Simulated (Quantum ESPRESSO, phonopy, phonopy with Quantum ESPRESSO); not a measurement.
# CaF2 (Fm-3m): a volume series of phonon spectra, part 8 of 8

Wanted: mode Grüneisen parameters of CaF2 and a free-energy fit over volumes.

Experimental results on record:
- heat capacity C_P per formula unit 68.7 J/mol/K near room temperature (given in “High-Throughput Prediction of Finite-Temperature Properties using the Quasi-Harmonic Approximation”, 2016, arXiv:1603.06924)

Quantum ESPRESSO 7.5; DFT LDA, scalar-relativistic, plane waves, PseudoDojo norm-conserving pseudopotentials.

So far. Step 24 (Phonons, V/V0 0.97): No mode is imaginary beyond numerical noise along the path. The highest zone-centre mode (no LO–TO term) moved by +5.1 % for a volume change of -3.0 %. Step 24 (Phonons, V/V0 0.97): The time given is that of the 2 pw.x runs on displaced cells behind this step.

### 25. Self-consistent run, V/V0 1.05

A tight ground state at this cell gives the energy of this member; its pressure is the stress at this cutoff, which can carry an offset from the finite basis.

This step: DFT LDA, scalar-relativistic, plane waves, PseudoDojo norm-conserving pseudopotentials (Quantum ESPRESSO 7.5).

System of this step: CaF2. Symmetry: Fm-3m, No. 225, cubic system. The conventional cell has a = 5.408 Å, b = 5.408 Å, c = 5.408 Å, α = 90.00°, β = 90.00°, γ = 90.00°. Nearest to Ca lie 8 F at 2.34 Å. Nearest to F lie 4 Ca at 2.34 Å. Farther neighbours and most contacts between anions are not listed.

The input, scf.in:

```
&control
   calculation = 'scf'
   prefix = 'x'
   outdir = './tmp'
   pseudo_dir = './pseudo'
   tprnfor = .true.
   tstress = .true.
/
&system
   ibrav = 0
   nat = 3
   ntyp = 2
   ecutwfc = 84.0
   occupations = 'fixed'
   nbnd = 14
/
&electrons
   conv_thr = 1.0d-12
   mixing_beta = 0.7
   electron_maxstep = 100
/
ATOMIC_SPECIES
 Ca     40.0780  Ca.upf
 F      18.9984  F.upf
CELL_PARAMETERS angstrom
     0.000000000    2.703825443    2.703825443
     2.703825443    0.000000000    2.703825443
     2.703825443    2.703825443    0.000000000
ATOMIC_POSITIONS crystal
 Ca     0.000000000   0.000000000   0.000000000
 F      0.250000000   0.250000000   0.250000000
 F      0.750000000   0.750000000   0.750000000
K_POINTS automatic
 8 8 8 0 0 0
```

On the command line:

```sh
OMP_NUM_THREADS=1 mpirun -n 4 pw.x -nk 4 -in scf.in > scf.out
```

Log:

```text
[banner, memory and clock lines left out]
Program PWSCF v.7.5

     Message from routine setup:
     using ibrav=0 with symmetry is DISCOURAGED, use correct ibrav instead

     G-vector sticks info

     bravais-lattice index     =            0
     lattice parameter (alat)  =       7.2259  a.u.
     unit-cell volume          =     266.7857 (a.u.)^3
     number of atoms/cell      =            3
     number of atomic types    =            2
     number of electrons       =        24.00
[...]
atom    3 type  2   force =    -0.00000000   -0.00000000    0.00000000

     Total force =     0.000000     Total SCF correction =     0.000000

     Computing stress (Cartesian axis) and pressure

          total   stress  (Ry/bohr**3)                   (kbar)     P=      -44.51
[...]
0.00000000  -0.00030256   0.00000000            0.00      -44.51        0.00
  -0.00000000   0.00000000  -0.00030256           -0.00        0.00      -44.51

     XML data file, charge density, pseudopotentials, collected wavefunctions
[key lines of the parts left out:]
!    total energy              =    -176.20387167 Ry
convergence has been achieved in  14 iterations
```

Wall time 13 s (4 MPI ranks of Arm Neoverse V1, shared host).

The run ends at a pressure of -4.45 GPa.

### 26. Born charges and dielectric tensor

In a polar crystal the Born charges and ε∞ give the long-range dipole term that a finite supercell misses. They are those of this k-mesh and were not tested on a denser one; where the gap is small they converge slowly, and the LO modes with them.

The input, ph.in:

```
phonons
&inputph
   prefix = 'x'
   outdir = './tmp'
   fildyn = 'x.dyn'
   tr2_ph = 1.0d-18
   epsil = .true.
/
0.000000000 0.000000000 0.000000000
```

scf.in is that of step 25.

On the command line:

```sh
OMP_NUM_THREADS=1 mpirun -n 4 ph.x -nk 4 -in ph.in > ph.out
```

Log:

```text
[banner, memory and clock lines left out]
Program PHONON v.7.5

     ./tmp/x.save/

     IMPORTANT: XC functional enforced from input :
     Exchange-correlation= PW
                           (   1   4   0   0   0   0   0)
     Any further DFT definition will be discarded
     Please, verify this is what you really want

     G-vector sticks info

     Reading collected, re-writing distributed wavefunctions in ./tmp/

     Number and degeneracy of irreps per q-point
       N         xq(1)         xq(2)         xq(3)   N irreps
[...]
freq (    1) =      -0.072107 [THz] =      -2.405229 [cm-1]
     freq (    2) =      -0.072107 [THz] =      -2.405229 [cm-1]
     freq (    3) =      -0.072107 [THz] =      -2.405229 [cm-1]
[...]
freq (    8) =       9.387099 [THz] =     313.119912 [cm-1]
     freq (    9) =       9.387099 [THz] =     313.119912 [cm-1]
 **************************************************************************

     Mode symmetry, O_h (m-3m)  point group:

     freq (   1-   3) =         -2.4  [cm-1]   --> T_1u G_15  G_4- I
     freq (   4-   6) =        244.0  [cm-1]   --> T_1u G_15  G_4- I
     freq (   7-   9) =        313.1  [cm-1]   --> T_2g G_25' G_5+ R
```

Wall time 4.4 min (4 MPI ranks); 18 min of CPU time.

The Born charges sum to zero within 4.6e-4 e; the rest is removed before use. Acoustic frequencies in this log differ from zero by the error of the sum rule, which ph.x does not impose.

### 27. A displaced supercell

One atom (for the harmonic constants) or a pair of atoms (for the cubic ones) is moved by a few hundredths of an ångström; the forces on all atoms give a column of force constants. The threshold is tight because the forces are small.

System of this step: CaF2. Symmetry: Imm2, No. 44, orthorhombic system. Conventional cell: a = 7.648 Å, b = 10.815 Å, c = 7.648 Å, α = 90.00°, β = 90.00°, γ = 90.00°. Ca has 8 F at 2.33 to 2.36 Å nearest. Ca has 8 F at 2.34 Å nearest. Nearest to Ca lie 8 F at 2.34 Å. F has 4 Ca at 2.33 to 2.34 Å nearest. Farther neighbours and most contacts between anions are not listed.

The input, disp-00001.in:

```
&control
   calculation = 'scf'
   prefix = 'x'
   outdir = './tmp'
   pseudo_dir = './pseudo'
   tprnfor = .true.
   disk_io = 'none'
/
&system
   ibrav = 0
   nat = 24
   ntyp = 2
   ecutwfc = 84.0
   occupations = 'fixed'
   nbnd = 98
/
&electrons
   conv_thr = 1.0d-11
   mixing_beta = 0.7
   electron_maxstep = 100
/
ATOMIC_SPECIES
 Ca     40.0780  Ca.upf
 F      18.9984  F.upf
CELL_PARAMETERS angstrom
     0.000000000    5.407650886    5.407650886
     5.407650886    0.000000000    5.407650886
     5.407650886    5.407650886    0.000000000
ATOMIC_POSITIONS crystal
 Ca     0.002615209   0.000000000   0.000000000
 Ca     0.500000000   0.000000000   0.000000000
 Ca     0.000000000   0.500000000   0.000000000
 Ca     0.500000000   0.500000000   0.000000000
 Ca     0.000000000   0.000000000   0.500000000
 Ca     0.500000000   0.000000000   0.500000000
 Ca     0.000000000   0.500000000   0.500000000
 Ca     0.500000000   0.500000000   0.500000000
 F      0.125000000   0.125000000   0.125000000
 F      0.625000000   0.125000000   0.125000000
 F      0.125000000   0.625000000   0.125000000
 F      0.625000000   0.625000000   0.125000000
 F      0.125000000   0.125000000   0.625000000
 F      0.625000000   0.125000000   0.625000000
 F      0.125000000   0.625000000   0.625000000
 F      0.625000000   0.625000000   0.625000000
 F      0.375000000   0.375000000   0.375000000
 F      0.875000000   0.375000000   0.375000000
 F      0.375000000   0.875000000   0.375000000
 F      0.875000000   0.875000000   0.375000000
 F      0.375000000   0.375000000   0.875000000
 F      0.875000000   0.375000000   0.875000000
 F      0.375000000   0.875000000   0.875000000
 F      0.875000000   0.875000000   0.875000000
K_POINTS automatic
 3 3 3 0 0 0
```

On the command line:

```sh
OMP_NUM_THREADS=1 mpirun -n 2 pw.x -nk 2 -in disp-00001.in > disp-00001.out
```

Log:

```text
[banner, memory and clock lines left out]
Program PWSCF v.7.5

     Message from routine setup:
     using ibrav=0 with symmetry is DISCOURAGED, use correct ibrav instead

     G-vector sticks info

     bravais-lattice index     =            0
     lattice parameter (alat)  =      14.4518  a.u.
     unit-cell volume          =    2134.2856 (a.u.)^3
     number of atoms/cell      =           24
     number of atomic types    =            2
     number of electrons       =       192.00
[...]
atom    1 type  1   force =     0.00000000   -0.00414739   -0.00414739
     atom    2 type  1   force =     0.00000000    0.00155857    0.00155857
     atom    3 type  1   force =     0.00084112   -0.00056408    0.00071727
[...]
atom   23 type  2   force =    -0.00009482    0.00045390    0.00045390
     atom   24 type  2   force =     0.00001611    0.00036988    0.00036988

     Total force =     0.006947     Total SCF correction =     0.000001
     Message from routine punch:
     Nothing written, as per user request (disk_io='none')
[key lines of the parts left out:]
!    total energy              =   -1409.63086108 Ry
convergence has been achieved in  15 iterations
```

Run time: 11 min. Hardware: 2 MPI ranks; 21 min of CPU time.

### 28. Lattice dynamics at this volume, V/V0 1.05

This step: DFT LDA, scalar-relativistic, plane waves, PseudoDojo norm-conserving pseudopotentials (phonopy with Quantum ESPRESSO 4.10.0 / 7.5).

It took 15 min on 4 threads; 51 min of CPU time.

Phonopy, LO-TO term from ph.x's tensors. The phonon branches at the labelled points (cm⁻¹):

| point | branch 1 | branch 2 | branch 3 | branch 4 | branch 5 | branch 6 | branch 7 | branch 8 | branch 9 |
| --- | --- | --- | --- | --- | --- | --- | --- | --- | --- |
| Γ | 0 | 0 | 0 | 244 | 244 | 313 | 313 | 313 | 462 |
| halfway | 108 | 108 | 200 | 222 | 222 | 243 | 319 | 319 | 435 |
| X | 132 | 176 | 176 | 186 | 186 | 316 | 320 | 320 | 382 |
| halfway | 136 | 181 | 184 | 185 | 200 | 307 | 317 | 320 | 377 |
| U | 148 | 178 | 198 | 208 | 230 | 282 | 309 | 322 | 365 |
| jump to K | 148 | 178 | 198 | 208 | 230 | 282 | 309 | 322 | 365 |
| halfway | 120 | 127 | 187 | 224 | 265 | 273 | 287 | 322 | 411 |
| Γ | 0 | 0 | 0 | 244 | 244 | 313 | 313 | 313 | 462 |
| halfway | 102 | 102 | 159 | 248 | 248 | 298 | 298 | 305 | 424 |
| L | 142 | 142 | 240 | 267 | 267 | 269 | 269 | 328 | 345 |
| halfway | 162 | 184 | 193 | 224 | 259 | 274 | 281 | 343 | 346 |
| W | 152 | 165 | 196 | 251 | 251 | 265 | 265 | 347 | 353 |
| halfway | 140 | 172 | 191 | 206 | 206 | 298 | 305 | 328 | 372 |
| X | 132 | 176 | 176 | 186 | 186 | 316 | 320 | 320 | 382 |

The phonon branches as a text plot (rows in cm⁻¹):

```
    452 |*****                     ********
    433 |     **                 **        **
    414 |       ***             *            **
    395 |          **
    375 |            *****    **               *             ****
    356 |                 ****                  *      ******
    337 |                  *****                 ********  ***
    318 |******************     ***********     *             ***
    298 |  **      **  *** *     ****      *****             **
    279 |    *    *       * *****              ** ******   **
    260 |                  ********          ***************
    241 |**** ****         ***     **********   *****   ** **
    221 |    *****       **********            *    ****    *
    202 |     *******  ****                          **   *****
    183 |            ******     *            **      *****   ****
    164 |    *    ***      ***              *       **********
    144 |         ***  ****   ** **             *****     *****
    125 |       **   **         *          * ***               **
    106 |  ** **                 ****       *
     87 |    *                   **      ***
     67 |                          **
     48 | ***                        *  ***
     29 | *                          *  *
     10 |*                            **
         Γ           X  U|K            Γ         L        W     X
```

No mode is imaginary beyond numerical noise along the path. The highest zone-centre mode (no LO–TO term) moved by -7.8 % for a volume change of +5.0 %.

The time given is that of the 2 pw.x runs on displaced cells behind this step.

### 29. How the modes move with volume

This step: DFT LDA, scalar-relativistic, plane waves, PseudoDojo norm-conserving pseudopotentials (phonopy 4.10.0).

Numbers from this step:

```yaml
share_of_modes_with_a_negative_grueneisen_parameter: 0
```

Mean Grüneisen, by row:

| T (K) | heat-capacity-weighted mean | root mean square |
| --- | --- | --- |
| 50 | 1.446 | 1.585 |
| 100 | 1.685 | 1.79 |
| 200 | 1.731 | 1.816 |
| 300 | 1.733 | 1.814 |
| 500 | 1.732 | 1.811 |
| 800 | 1.732 | 1.81 |

The mean mode Grueneisen parameter by wavenumber:

| wavenumber (cm⁻¹) | mean mode Grueneisen parameter |
| --- | --- |
| 8 | - |
| 24 | 0.772 |
| 41 | 1.55 |
| 57 | 1.1 |
| 73 | 1.16 |
| 89 | 1.31 |
| 106 | 0.991 |
| 122 | 1.13 |
| 138 | 1.01 |
| 154 | 0.985 |
| 170 | 1.55 |
| 187 | 1.87 |
| 203 | 1.94 |
| 219 | 2.07 |
| 235 | 1.97 |
| 252 | 1.95 |
| 268 | 2.04 |
| 284 | 2.05 |
| 300 | 2.01 |
| 316 | 1.96 |
| 333 | 1.83 |
| 349 | 1.7 |
| 365 | 1.49 |
| 381 | 1.35 |
| 398 | 1.25 |
| 414 | 1.22 |
| 430 | 1.18 |
| 446 | 1.17 |
| 463 | 1.16 |
| 479 | 1.16 |

Volume series, by row:

| V/V0 | V (Å³/atom) | pressure (GPa) | E - E0 (meV/atom) | gap (eV) | zero-point energy (meV/atom) | lowest on the path (cm⁻¹) | highest at Gamma without the LO-TO term (cm⁻¹) |
| --- | --- | --- | --- | --- | --- | --- | --- |
| 0.97 | 12.17 | 3.311 | 3.805 | 7.62 | 52.95 | 0 | 356.9 |
| 0.985 | 12.36 | 1.581 | 0.927 | 7.522 | 51.59 | 0 | 348.2 |
| 1 | 12.55 | -0.01 | 0 | 7.427 | 50.27 | 0 | 339.7 |
| 1.015 | 12.74 | -1.474 | 0.867 | 7.334 | 48.97 | 0 | 331.4 |
| 1.03 | 12.93 | -2.821 | 3.385 | 7.244 | 47.71 | 0 | 323.4 |
| 1.05 | 13.18 | -4.451 | 9.083 | 7.127 | 46.06 | 0 | 313.2 |

The optical frequency at Gamma without the LO-TO term by V/V0:

| V/V0 | mode 4 (cm⁻¹) | mode 7 (cm⁻¹) |
| --- | --- | --- |
| 0.9700 | 301 | 357 |
| 0.9850 | 290 | 348 |
| 1.0000 | 279 | 340 |
| 1.0150 | 268 | 331 |
| 1.0300 | 258 | 323 |
| 1.0500 | 244 | 313 |

Grüneisen at points, by row:

| point | branch | frequency (cm⁻¹) | mode Grüneisen parameter |
| --- | --- | --- | --- |
| Γ | 4 | 279 | 2.57 |
| Γ | 6 | 339.7 | 1.64 |
| Γ | 9 | 488.5 | 1.15 |
| X | 1 | 159.5 | 3.53 |
| X | 2 | 197.9 | 1.08 |
| X | 4 | 202.2 | 2.73 |
| X | 6 | 335.3 | 1.22 |
| X | 7 | 351.1 | 1.95 |
| X | 9 | 406.3 | 1.28 |
| U | 1 | 174.3 | 3.13 |
| U | 2 | 189 | 0.96 |
| U | 3 | 223.7 | 2.39 |
| U | 4 | 231.1 | 1.9 |
| U | 5 | 250.5 | 1.46 |
| U | 6 | 303.5 | 1.59 |
| U | 7 | 341.2 | 2.06 |
| U | 8 | 346.5 | 1.6 |
| U | 9 | 389.6 | 1.37 |
| K | 1 | 174.3 | 3.13 |
| K | 2 | 189 | 0.96 |
| K | 3 | 223.7 | 2.39 |
| K | 4 | 231.1 | 1.9 |
| K | 5 | 250.5 | 1.46 |
| K | 6 | 303.5 | 1.59 |
| K | 7 | 341.2 | 2.06 |
| K | 8 | 346.5 | 1.6 |
| K | 9 | 389.6 | 1.37 |
| L | 1 | 146.4 | 0.48 |
| L | 3 | 275.9 | 2.71 |
| L | 4 | 294.5 | 1.83 |
| L | 6 | 302.6 | 2.47 |
| L | 8 | 350.5 | 1.37 |
| L | 9 | 355.1 | 0.59 |
| W | 1 | 179.7 | 3.13 |
| W | 2 | 191.1 | 2.78 |
| W | 3 | 213.4 | 1.51 |
| W | 4 | 259.6 | 0.68 |
| W | 6 | 300.2 | 2.44 |
| W | 8 | 374.8 | 1.65 |
| W | 9 | 377 | 1.37 |

### 30. Free-energy fit

This step gave:

```yaml
volume_expansion_coefficient_at_300_k: 55.54 1e-6/K
isothermal_bulk_modulus_at_300_k: 91.65 GPa
c_p_at_300_k: 22.41 J/mol-atom/K
grueneisen_parameter_at_300_k: 1.806
```

Table of energy (each curve on its own zero) by volume; values in meV/atom:

| volume (Å³/atom) | static | F at 0 K | F at 300 K | F at 900 K |
| --- | --- | --- | --- | --- |
| 12.174 | 3.8 | 7.17 | 9.71 | 19.5 |
| 12.362 | 0.93 | 2.93 | 4.53 | 10.6 |
| 12.550 | 0 | 0.68 | 1.3 | 3.54 |
| 12.739 | 0.87 | 0.25 | -0.14 | -1.76 |
| 12.927 | 3.38 | 1.5 | 0.05 | -5.51 |
| 13.178 | 9.08 | 5.55 | 2.61 | -8.3 |

Phonopy-qha, vinet fit of F(V) at each temperature; no electronic free energy. Qha vinet, by row:

| T (K) | fitted volume (Å³/atom) | alpha_V (1e-6/K) | B_T (GPa) | C_P (J/mol-atom/K) | Grueneisen |
| --- | --- | --- | --- | --- | --- |
| 75 | 12.69 | 12.59 | 98.06 | 5.429 | 1.712 |
| 100 | 12.7 | 21.52 | 97.62 | 9.209 | 1.732 |
| 125 | 12.71 | 29.56 | 97.04 | 12.52 | 1.755 |
| 150 | 12.72 | 36.09 | 96.38 | 15.16 | 1.769 |
| 175 | 12.73 | 41.24 | 95.66 | 17.2 | 1.779 |
| 200 | 12.74 | 45.32 | 94.9 | 18.78 | 1.786 |
| 225 | 12.76 | 48.6 | 94.12 | 20.01 | 1.791 |
| 250 | 12.77 | 51.29 | 93.31 | 20.98 | 1.796 |
| 275 | 12.79 | 53.57 | 92.49 | 21.76 | 1.801 |
| 300 | 12.81 | 55.54 | 91.65 | 22.41 | 1.806 |
| 325 | 12.83 | 57.28 | 90.8 | 22.94 | 1.811 |
| 350 | 12.85 | 58.85 | 89.94 | 23.4 | 1.816 |
| 375 | 12.87 | 60.3 | 89.06 | 23.8 | 1.821 |
| 400 | 12.88 | 61.66 | 88.17 | 24.14 | 1.827 |
| 425 | 12.9 | 62.96 | 87.27 | 24.45 | 1.832 |
| 450 | 12.93 | 64.21 | 86.36 | 24.73 | 1.838 |
| 475 | 12.95 | 65.42 | 85.44 | 24.99 | 1.844 |
| 500 | 12.97 | 66.62 | 84.51 | 25.23 | 1.851 |
| 525 | 12.99 | 67.82 | 83.57 | 25.46 | 1.857 |
| 550 | 13.01 | 69.01 | 82.62 | 25.67 | 1.864 |
| 575 | 13.03 | 70.21 | 81.66 | 25.88 | 1.871 |

The volume expansion coefficient, phonopy-qha, Vinet by temperature:

| temperature (K) | volume expansion coefficient, phonopy-qha, Vinet (1e-6/K) |
| --- | --- |
| 75 | 12.6 |
| 100 | 21.5 |
| 125 | 29.6 |
| 150 | 36.1 |
| 175 | 41.2 |
| 200 | 45.3 |
| 225 | 48.6 |
| 250 | 51.3 |
| 275 | 53.6 |
| 300 | 55.5 |
| 325 | 57.3 |
| 350 | 58.9 |
| 375 | 60.3 |
| 400 | 61.7 |
| 425 | 63.0 |
| 450 | 64.2 |
| 475 | 65.4 |
| 500 | 66.6 |
| 525 | 67.8 |
| 550 | 69.0 |
| 575 | 70.2 |

The fit gives a volume expansion of 55.5 × 10⁻⁶/K at 300 K.

### 31. Summary of results

* volume expansion coefficient at 300 K: 55.54 1e-6/K
* isothermal bulk modulus at 300 K: 91.65 GPa
* C_P at 300 K: 22.41 J/mol-atom/K
* Grüneisen parameter at 300 K: 1.806
* mean mode Grüneisen parameter at 300 K: 1.73

**Reading.** Near room temperature CaF2 expands by 55.5 × 10⁻⁶/K in volume by LDA, with C_P = 22.4 J/(mol K) per mole of atoms and B_T = 91.7 GPa. The q-mesh is coarse, and the expansion can converge slowly with it. The table stops at 575 K because beyond it the fitted volume comes within 1 % of the largest computed cell, where the fit loses its support. C_P at room temperature is 90 % of the classical 3R an atom, so the stiffest modes are still partly frozen out. A measured heat capacity per formula unit near room temperature is 68.7 J/mol/K (arXiv:1603.06924); the calculated 67.2 J/mol/K differs by -2 %. The heat-capacity-weighted Grüneisen parameter goes from 1.45 at 50 K to 1.73 at 800 K. Weighting γ by the density of states and each mode's heat capacity at 300 K, modes below 160 cm⁻¹ give about 7 % of the sum of γC that drives the expansion, those up to 330 cm⁻¹ 72 % and the rest 21 %. Among the labelled points γ is largest for branch 1 at X (160 cm⁻¹, 3.5) and smallest for branch 1 at L (146 cm⁻¹, 0.48). The supercell is small: only its own wavevectors are exact, and branches between them are interpolated and can be misplaced.

[Logs are printed without paths, hosts, clocks, repeated set-up lines and the standing remarks that a program may print on its own settings, such as how far it seeks lower states.]

[Hosts, paths, dates, database ids (printed as entryN), source tags and the programs' standing remarks are cut or masked in the printed files.]

[A step with changed settings may run another functional than the one named; its input shows which.]

[Of the runs on displaced cells, only some may be shown.]
